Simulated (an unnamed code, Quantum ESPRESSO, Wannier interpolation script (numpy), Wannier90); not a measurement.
# Fe4N: cost and accuracy of the Hall conductivities

Cheaper and tighter settings are run for Fe4N. Which results move, and what do they cost?

Main program and level: unnamed code; PBE, plane waves, spinors with spin–orbit coupling; Wannier interpolation.

This is a report of a sequence of runs, with most program output left out.

## 1. Starting point

Symmetry: Pm-3m, No. 221, cubic system. Conventional cell: a = 3.674 Å, b = 3.674 Å, c = 3.674 Å, α = 90.00°, β = 90.00°, γ = 90.00°. Nearest to Fe lie 2 N at 1.84 Å. Nearest to Fe lie 12 Fe at 2.60 Å. Nearest to N lie 6 Fe at 1.84 Å. Farther neighbours and most contacts between anions are not listed.

The cell is taken from the Materials Project. The cell comes from a database of computed structures and need not be a phase that has been made.

## 2. Self-consistent run, the unnamed code

Without spin–orbit coupling the anomalous Hall conductivity of a collinear magnet vanishes, so the run uses two-component states. It also sets the energy scale for the windows of the Wannier step. With the coupling on, the direction of the moments lowers the symmetry and decides which components may be finite. A path through the zone is solved too, as a test for the model.

Starting order: parallel moments, majority spin along (0.00, 0.00, 1.00).

input.yaml reads:

```yaml
crystal:
  lattice:
    - [3.673673, 0.0, 0.0]
    - [0.0, 3.673673, 0.0]
    - [0.0, 0.0, 3.673673]
  atoms:
    - { symbol: Fe, position: [0.0, 0.5, 0.5], spin: 2.8, spin_axis: [0.0, 0.0, 1.0] }
    - { symbol: Fe, position: [0.5, 0.5, 0.0], spin: 2.8, spin_axis: [0.0, 0.0, 1.0] }
    - { symbol: Fe, position: [0.5, 0.0, 0.5], spin: 2.8, spin_axis: [0.0, 0.0, 1.0] }
    - { symbol: Fe, position: [0.0, 0.0, 0.0], spin: 2.8, spin_axis: [0.0, 0.0, 1.0] }
    - { symbol: "N", position: [0.5, 0.5, 0.5] }
kpoints:
  mp_grid: { grid: [5, 5, 5] }
  band_path:
    path:
      - [0.0, 0.0, 0.0]
      - [0.0, 0.5, 0.0]
      - [0.5, 0.5, 0.0]
      - [0.0, 0.0, 0.0]
      - [0.5, 0.5, 0.5]
      - [0.0, 0.5, 0.0]
    npoints: 15
scf:
  occupations: { method: fermi_dirac, width: 0.05 }
  n_extra_bands: 45
  max_iter: 120
  lower_state_search: "off"
hamiltonian:
  xc: pbe
  pseudopotentials: { kind: nc_fr }
magnetization:
  noncollinear: true
  spin_orbit: true
basis:
  ecutwfc: 860.0
output:
  write_bands: true
  eigenvalues: true
checkpoint:
  write: ck
```

The run is started by

```bash
$ dft run input.yaml --threads 8 --pin off --max-ram 24576MiB --backend cpu --events-out ev --progress --plain --runs-dir out
```

The job ended after 52 s (8 threads of Arm Neoverse V1, shared host; peak memory 2.3 GiB; 6.8 min of CPU time).

Numbers from this step:

* Fermi energy: 19.15 eV
* magnetization: 9.069 μB

The run ends ferromagnetic, in the typed pattern.

The cutoff lies under the one recommended for these potentials, to save time; total energies need not be converged at it.

## 3. Overlaps and projections

Hall sums need up to millions of k-points, far too many to solve directly. Wannier functions carry the Hamiltonian from a coarse mesh to any point. States in the frozen window are kept exactly on the mesh, and the wide outer window gives the s and p orbitals states to project on.

Trial orbitals: Fe 4s, Fe 4p, Fe 3d, N 2s and N 2p (80 spinor functions). The windows are counted from the Fermi energy of the run before: outer to 48.0 eV above it, frozen to 2.0 eV.

input.yaml, the sections that differ from step 2:

```yaml
kpoints:
  mp_grid: { grid: [5, 5, 5] }
checkpoint:
  read: ck
  post_process_only: true
output:
  wannier:
    kmesh: [3, 3, 3]
    projections:
      - { species: Fe, l: s, shell: 4 }
      - { species: Fe, l: p, shell: 4 }
      - { species: Fe, l: d, shell: 3 }
      - { species: "N", l: s, shell: 2 }
      - { species: "N", l: p, shell: 2 }
    seedname: w
    disentanglement: { window: [0.56, 67.15], frozen_window: [0.56, 21.15] }
# crystal, scf, hamiltonian, magnetization, basis: as in step 2
```

The job ended after 40 s (8 threads; peak memory 2.3 GiB; 4.8 min of CPU time).

The run warns that some states missed the solver's threshold; the test on the path below shows whether that reached the model.

The run wrote the overlaps, projections and energies for the next step.

## 4. Interpolation on dense meshes

Now the model is summed over the zone. Several meshes show the convergence; the finer ones use the symmetry of the state to skip equivalent points.

A script picks the subspace from the projections, lowers the spread by a short descent, and takes spin and orbital operators from the orthonormalised projections. Pairs of states closer than 0.02 eV are damped in the spin and orbital sums (the key broadening serves the optics alone). Meshes are rounded to multiples of the Wannier mesh, and the results are averaged over the point group, which imposes its zeros and equalities. The tops of the windows are set anew from the energies on the Wannier mesh. The key l_leaves_out drops the listed p shells from the orbital operator. Vectors are given as (σ_yz, σ_zx, σ_xy). The axis is that of the majority spin, which the programs print as a positive magnetization (up less down electrons); the magnetic moment of electrons points against their spin, so papers that count along it give the other sign.

berry.in reads:

```
seed = w
model = projections
fermi_energy = 19.14803
temperature = 300
threads = 8
electrons = 37
moments = 0.000 0.000 2.009  0.000 -0.000 2.009  -0.000 -0.000 2.009  -0.000 0.000 2.837  -0.000 -0.000 0.829
meshes = 27 27 27  57 57 57  87 87 87
reduce_mesh = true
outer_window = 0.56 67.09
frozen_window = 0.56 21.15
subspace_iterations = 15
spread_steps = 150
start = atomic
l_leaves_out = 5 6 7 8  # p shells of the metals
broadening = 0.1
plane = -0.5 -0.5 -0.0  1 0 0  0 1 0
plane_points = 61
node_window = 0.2
node_mesh = 10
tight_binding_limit = true
bands_file = bands.tsv
path = 0 0 0  0 0.5 0  0.5 0.5 0  0 0 0  0.5 0.5 0.5  0 0.5 0
check_window = 1.5
```

The run is started by

```bash
$ python berry.py berry.in
```

Wall time 6.7 min (8 threads); peak memory 0.94 GiB.

The model follows the run's bands within 1.5 eV of the Fermi energy to 26 meV r.m.s. and 278 meV at worst, inside the 50 and 400 meV that were set as limits.

On the meshes from coarse to fine the Hall conductivity along the spin axis at 300 K reads -1206, -1780 and -1578 S/cm. The last step changes it by about 13 %, so the sum is not converged.

On the meshes from coarse to fine the spin Hall component z:xy at 300 K reads 19, 28 and 21 (hbar/e) S/cm. The value is small, and the last step changes it by about 7.

T = 300 K, mesh [87, 87, 87]. The anomalous Hall conductivity, xy by shift of the Fermi energy, zero at the neutral filling:

| shift of the Fermi energy (eV) | anomalous Hall conductivity, xy (S/cm) |
| --- | --- |
| -1.50 | -709 |
| -1.35 | -879 |
| -1.20 | -77.9 |
| -1.05 | -198 |
| -0.95 | -519 |
| -0.80 | -698 |
| -0.65 | -460 |
| -0.50 | -238 |
| -0.35 | -136 |
| -0.20 | -1111 |
| -0.05 | -1477 |
| 0.00 | -1578 |
| 0.05 | -1697 |
| 0.20 | -916 |
| 0.35 | -612 |
| 0.50 | -676 |
| 0.65 | -869 |
| 0.80 | -692 |
| 0.95 | -327 |
| 1.05 | 35.1 |
| 1.20 | -441 |
| 1.35 | -688 |
| 1.50 | 210 |

T = 300 K, mesh [87, 87, 87]. The spin Hall conductivity, z:xy by shift of the Fermi energy, zero at the neutral filling:

```
shift of the Fermi energy (eV)  spin Hall conductivity, z:xy ((hbar/e) S/cm)
                         -1.50                                          -210
                         -1.35                                          -340
                         -1.20                                           4.3
                         -1.05                                           217
                         -0.95                                           438
                         -0.80                                          87.2
                         -0.65                                          -106
                         -0.50                                         -56.5
                         -0.35                                          -3.2
                         -0.20                                          -240
                         -0.05                                         -78.4
                          0.00                                          21.2
                          0.05                                          27.7
                          0.20                                          -191
                          0.35                                          -168
                          0.50                                          -107
                          0.65                                           -50
                          0.80                                          -239
                          0.95                                          -120
                          1.05                                          42.1
                          1.20                                         -60.6
                          1.35                                          -126
                          1.50                                           207
```

## 5. The state with spin–orbit coupling, the unnamed code

The chain is run anew with the cutoff, the self-consistent mesh, the Wannier mesh and the top of the frozen window raised together, so their effects aren't told apart.

Starting order: parallel moments, majority spin along (0.00, 0.00, 1.00).

input.yaml, the sections that differ from step 3:

```yaml
kpoints:
  mp_grid: { grid: [6, 6, 6] }
  band_path:
    path:
      - [0.0, 0.0, 0.0]
      - [0.0, 0.5, 0.0]
      - [0.5, 0.5, 0.0]
      - [0.0, 0.0, 0.0]
      - [0.5, 0.5, 0.5]
      - [0.0, 0.5, 0.0]
    npoints: 15
basis:
  ecutwfc: 980.0
output:
  write_bands: true
  eigenvalues: true
checkpoint:
  write: ck
# crystal, scf, hamiltonian, magnetization: as in step 3
```

The run is started by

```bash
$ dft run input.yaml --threads 8 --pin off --max-ram 24576MiB --backend cpu --events-out ev --progress --plain --runs-dir out
```

Elapsed: 80 s, on 8 threads; peak memory 2.6 GiB.

Numbers from this step:

| Item | Value |
| --- | --- |
| Fermi energy | 19.10 eV |
| magnetization | 9.290 μB |

The run ends ferromagnetic, in the typed pattern.

Against the run before, the free energy moves by -781 meV an atom.

## 6. Overlaps and projections

The Wannier step is made anew for this run.

Trial orbitals: Fe 4s, Fe 4p, Fe 3d, N 2s and N 2p (80 spinor functions). The windows are counted from the Fermi energy of the run before: outer to 48.0 eV above it, frozen to 3.0 eV.

input.yaml, the sections that differ from step 5:

```yaml
kpoints:
  mp_grid: { grid: [6, 6, 6] }
checkpoint:
  read: ck
  post_process_only: true
output:
  wannier:
    kmesh: [4, 4, 4]
    projections:
      - { species: Fe, l: s, shell: 4 }
      - { species: Fe, l: p, shell: 4 }
      - { species: Fe, l: d, shell: 3 }
      - { species: "N", l: s, shell: 2 }
      - { species: "N", l: p, shell: 2 }
    seedname: w
    disentanglement:
      window: [0.55, 67.1]
      frozen_window: [0.55, 22.1]
      conv_tol: 1.0e-07
      mix: 0.5
    minimise: true
    stability_check: false
    conv_tol: 1.0e-05
    max_iter: 1500
    write_tb: true
    ahc: { kmesh: [12, 12, 12], sigma_tolerance_s_per_cm: 10.0 }
# crystal, scf, hamiltonian, magnetization, basis: as in step 5
```

Elapsed: 17 min, on 8 threads; peak memory 2.8 GiB; 2.3 h of CPU time.

Read from the output:

```
gauge-invariant spread      : 42.97 Å²
total spread                : 70.00 Å²
line searches of the spread : 50
subspace iterations         : 117
```

The run warns that some states missed the solver's threshold; the test on the path below shows whether that reached the model.

## 7. Berry-phase sums

The script again builds its own model from the overlaps and sums it.

berry.in reads:

```
seed = w
model = projections
fermi_energy = 19.10382
temperature = 300
threads = 8
electrons = 37
moments = -0.000 0.000 2.081  -0.000 -0.000 2.081  -0.000 -0.000 2.081  0.000 -0.000 2.829  -0.000 -0.000 0.855
meshes = 28 28 28  56 56 56  84 84 84
reduce_mesh = true
outer_window = 0.55 66.88
frozen_window = 0.55 22.10
subspace_iterations = 15
spread_steps = 150
start = atomic
l_leaves_out = 5 6 7 8  # p shells of the metals
broadening = 0.05
plane = -0.5 -0.0 -0.5  1 0 0  0 0 1
plane_points = 61
node_window = 0.2
node_mesh = 10
tight_binding_limit = true
bands_file = bands.tsv
path = 0 0 0  0 0.5 0  0.5 0.5 0  0 0 0  0.5 0.5 0.5  0 0.5 0
check_window = 1.5
```

The run is started by

```bash
$ python berry.py berry.in
```

It took 6.6 min on 8 threads; peak memory 1 GiB; 39 min of CPU time.

The model follows the run's bands within 1.5 eV of the Fermi energy to 4.6 meV r.m.s. and 54 meV at worst, inside the 50 and 400 meV that were set as limits.

On the meshes from coarse to fine the Hall conductivity along the spin axis at 300 K reads -1177, -1412 and -1349 S/cm. The last step changes it by about 5 %.

On the meshes from coarse to fine the spin Hall component z:xy at 300 K reads -2, -1 and -4 (hbar/e) S/cm. The value is small, and the last step changes it by about 3.

## 8. The state with spin–orbit coupling, the unnamed code

Starting order: parallel moments, majority spin along (0.00, 0.00, 1.00).

input.yaml, the sections that differ from step 6:

```yaml
kpoints:
  mp_grid: { grid: [7, 7, 7] }
  band_path:
    path:
      - [0.0, 0.0, 0.0]
      - [0.0, 0.5, 0.0]
      - [0.5, 0.5, 0.0]
      - [0.0, 0.0, 0.0]
      - [0.5, 0.5, 0.5]
      - [0.0, 0.5, 0.0]
    npoints: 15
basis:
  ecutwfc: 1220.0
output:
  write_bands: true
  eigenvalues: true
checkpoint:
  write: ck
# crystal, scf, hamiltonian, magnetization: as in step 6
```

The run is started by

```bash
$ dft run input.yaml --threads 8 --pin off --max-ram 24576MiB --backend cpu --events-out ev --progress --plain --runs-dir out
```

It took 2.1 min on 8 threads; peak memory 3.5 GiB.

Numbers from this step:

| Quantity | Value |
| --- | --- |
| Fermi energy | 19.11 eV |
| magnetization | 8.966 μB |

The run ends ferromagnetic, in the typed pattern.

Against the run before, the free energy moves by -140 meV an atom.

## 9. The Wannier set

Trial orbitals: Fe 4s, Fe 4p, Fe 3d, N 2s and N 2p (80 spinor functions). The windows are counted from the Fermi energy of the run before: outer to 48.0 eV above it, frozen to 4.0 eV.

input.yaml, the sections that differ from step 8:

```yaml
kpoints:
  mp_grid: { grid: [7, 7, 7] }
checkpoint:
  read: ck
  post_process_only: true
output:
  wannier:
    kmesh: [5, 5, 5]
    projections:
      - { species: Fe, l: s, shell: 4 }
      - { species: Fe, l: p, shell: 4 }
      - { species: Fe, l: d, shell: 3 }
      - { species: "N", l: s, shell: 2 }
      - { species: "N", l: p, shell: 2 }
    seedname: w
    disentanglement: { window: [0.54, 67.11], frozen_window: [0.54, 23.11] }
# crystal, scf, hamiltonian, magnetization, basis: as in step 8
```

Elapsed: 2.9 min, on 8 threads; peak memory 4.4 GiB.

The run warns that some states missed the solver's threshold; the test on the path below shows whether that reached the model.

The run wrote the overlaps, projections and energies for the next step.

## 10. Sums over the zone

berry.in reads:

```
seed = w
model = projections
fermi_energy = 19.10621
temperature = 300
threads = 8
electrons = 37
moments = -0.000 0.000 1.980  -0.000 0.000 1.979  0.000 0.000 1.980  -0.000 -0.000 2.833  -0.000 -0.000 0.802
meshes = 25 25 25  55 55 55  85 85 85
reduce_mesh = true
outer_window = 0.54 66.91
frozen_window = 0.54 23.11
subspace_iterations = 15
spread_steps = 150
start = atomic
broadening = 0.05
plane = -0.5 -0.5 -0.0  1 0 0  0 1 0
plane_points = 61
node_window = 0.2
node_mesh = 10
tight_binding_limit = true
bands_file = bands.tsv
path = 0 0 0  0 0.5 0  0.5 0.5 0  0 0 0  0.5 0.5 0.5  0 0.5 0
check_window = 1.5
```

The run is started by

```bash
$ python berry.py berry.in
```

Elapsed: 7.7 min, on 8 threads; peak memory 2.2 GiB.

The model follows the run's bands within 1.5 eV of the Fermi energy to 2.8 meV r.m.s. and 32 meV at worst, inside the 50 and 400 meV that were set as limits.

On the meshes from coarse to fine the Hall conductivity along the spin axis at 300 K reads -1221, -1406 and -1308 S/cm. The last step changes it by about 8 %.

On the meshes from coarse to fine the spin Hall component z:xy at 300 K reads 70, 93 and 80 (hbar/e) S/cm. The last step changes it by about 17 %, so the sum is not converged.

## 11. Trends

| run | Hall conductivity along the spin axis (S/cm) | spin Hall conductivity ((hbar/e) S/cm) | miss along the path near the Fermi energy, r.m.s. (eV) | core-minutes |
| --- | --- | --- | --- | --- |
| 860 eV, SCF 5×5×5, Wannier 3×3×3 | -1578 | 21 | 0.0259 | 66 |
| 980 eV, SCF 6×6×6, Wannier 4×4×4 | -1349 | -4 | 0.00464 | 201 |
| 1220 eV, SCF 7×7×7, Wannier 5×5×5 | -1308 | 80 | 0.00282 | 102 |

The runs together. The anomalous Hall conductivity by shift of the Fermi energy, zero at the neutral filling:

```csv
shift of the Fermi energy (eV),"860 eV, SCF 5×5×5, Wannier 3×3×3 (S/cm)","980 eV, SCF 6×6×6, Wannier 4×4×4 (S/cm)","1220 eV, SCF 7×7×7, Wannier 5×5×5 (S/cm)"
-1.50,-709,-343,-482
-1.40,-1126,-1020,-1174
-1.30,-493,-589,-709
-1.20,-77.9,-78.6,-169
-1.10,-101,41.4,-218
-1.00,-414,-132,100
-0.90,-701,-553,-328
-0.80,-698,-523,-762
-0.65,-460,-796,-838
-0.55,-212,-375,-346
-0.45,-242,-239,-285
-0.35,-136,-267,-550
-0.25,-646,-515,-541
-0.15,-1330,-1350,-1344
-0.05,-1477,-1491,-1318
0.00,-1578,-1349,-1308
0.05,-1697,-1262,-1344
0.15,-1112,-1019,-1040
0.25,-858,-841,-862
0.35,-612,-715,-628
0.45,-655,-668,-756
0.55,-746,-767,-715
0.65,-869,-698,-791
0.80,-692,-581,-578
0.90,-597,-666,-641
1.00,-64.4,-522,-303
1.10,26.1,-234,-174
1.20,-441,-191,-444
1.30,-820,-672,-769
1.40,-330,-931,-462
1.50,210,-180,30.9
```

## 12. Outcome

| Item | Value |
| --- | --- |
| Hall conductivity along the spin axis, 860 eV, SCF 5×5×5, Wannier 3×3×3 | -1578 S/cm, in doubt |
| Hall conductivity along the spin axis, 980 eV, SCF 6×6×6, Wannier 4×4×4 | -1349 S/cm |
| Hall conductivity along the spin axis, 1220 eV, SCF 7×7×7, Wannier 5×5×5 | -1308 S/cm |

**Reading.** From the first to the last of the runs compared the Hall conductivity along the spin axis goes from -1578 to -1308 S/cm, at 1.5 times the cost; the last two runs differ by about 41, less than the last mesh step of their own sums (98), so at the Fermi energy no effect of these settings is shown. In doubt for 860 eV, SCF 5×5×5, Wannier 3×3×3: the Hall value (not converged in the mesh) and the spin Hall value (on the coarsest mesh the averaging over the point group removed a part that isn't small against it). In doubt for 980 eV, SCF 6×6×6, Wannier 4×4×4: the spin Hall value (on the coarsest mesh the averaging over the point group removed a part that isn't small against it). In doubt for 1220 eV, SCF 7×7×7, Wannier 5×5×5: the spin Hall value (not converged in the mesh). The key l_leaves_out is set in some of the runs alone, so the orbital Hall values in their logs rest on different operators. The spin Hall value goes 21? → -4? → 80? (? marks a value in doubt). Some of the Wannier steps also ran the program's own minimisation, which adds to their cost and isn't used in the sums. Even the last cutoff lies under the one recommended for the potentials. The net moment goes 9.07 → 9.29 → 8.97 μB, and the miss along the path 26 → 4.6 → 2.8 meV. Only the intrinsic part is computed; wherever there are carriers, scattering adds side-jump and skew parts of either sign. The typed magnetic state was kept; it was not shown to be the lowest, and a real sample may order otherwise. The cell comes from a database of computed structures and need not be a phase that has been made.

[Logs and program files are shortened in this print: banners, set-up blocks, solver, clock and traceback lines can be left out without a mark of their own.]

[Logs are printed without paths, hosts, clocks, repeated set-up lines and the standing remarks that a program may print on its own settings, such as how far it seeks lower states.]

[Hosts, paths, dates, database ids (printed as entryN), source tags and the programs' standing remarks are cut or masked in the printed files.]

[Where a cell is said to come from a database of computed structures, the database is the Materials Project.]

[Lattice constants of own cells that a recipe calls measured were typed without a cited source.]

[This study's Quantum ESPRESSO runs used version 7.5.]
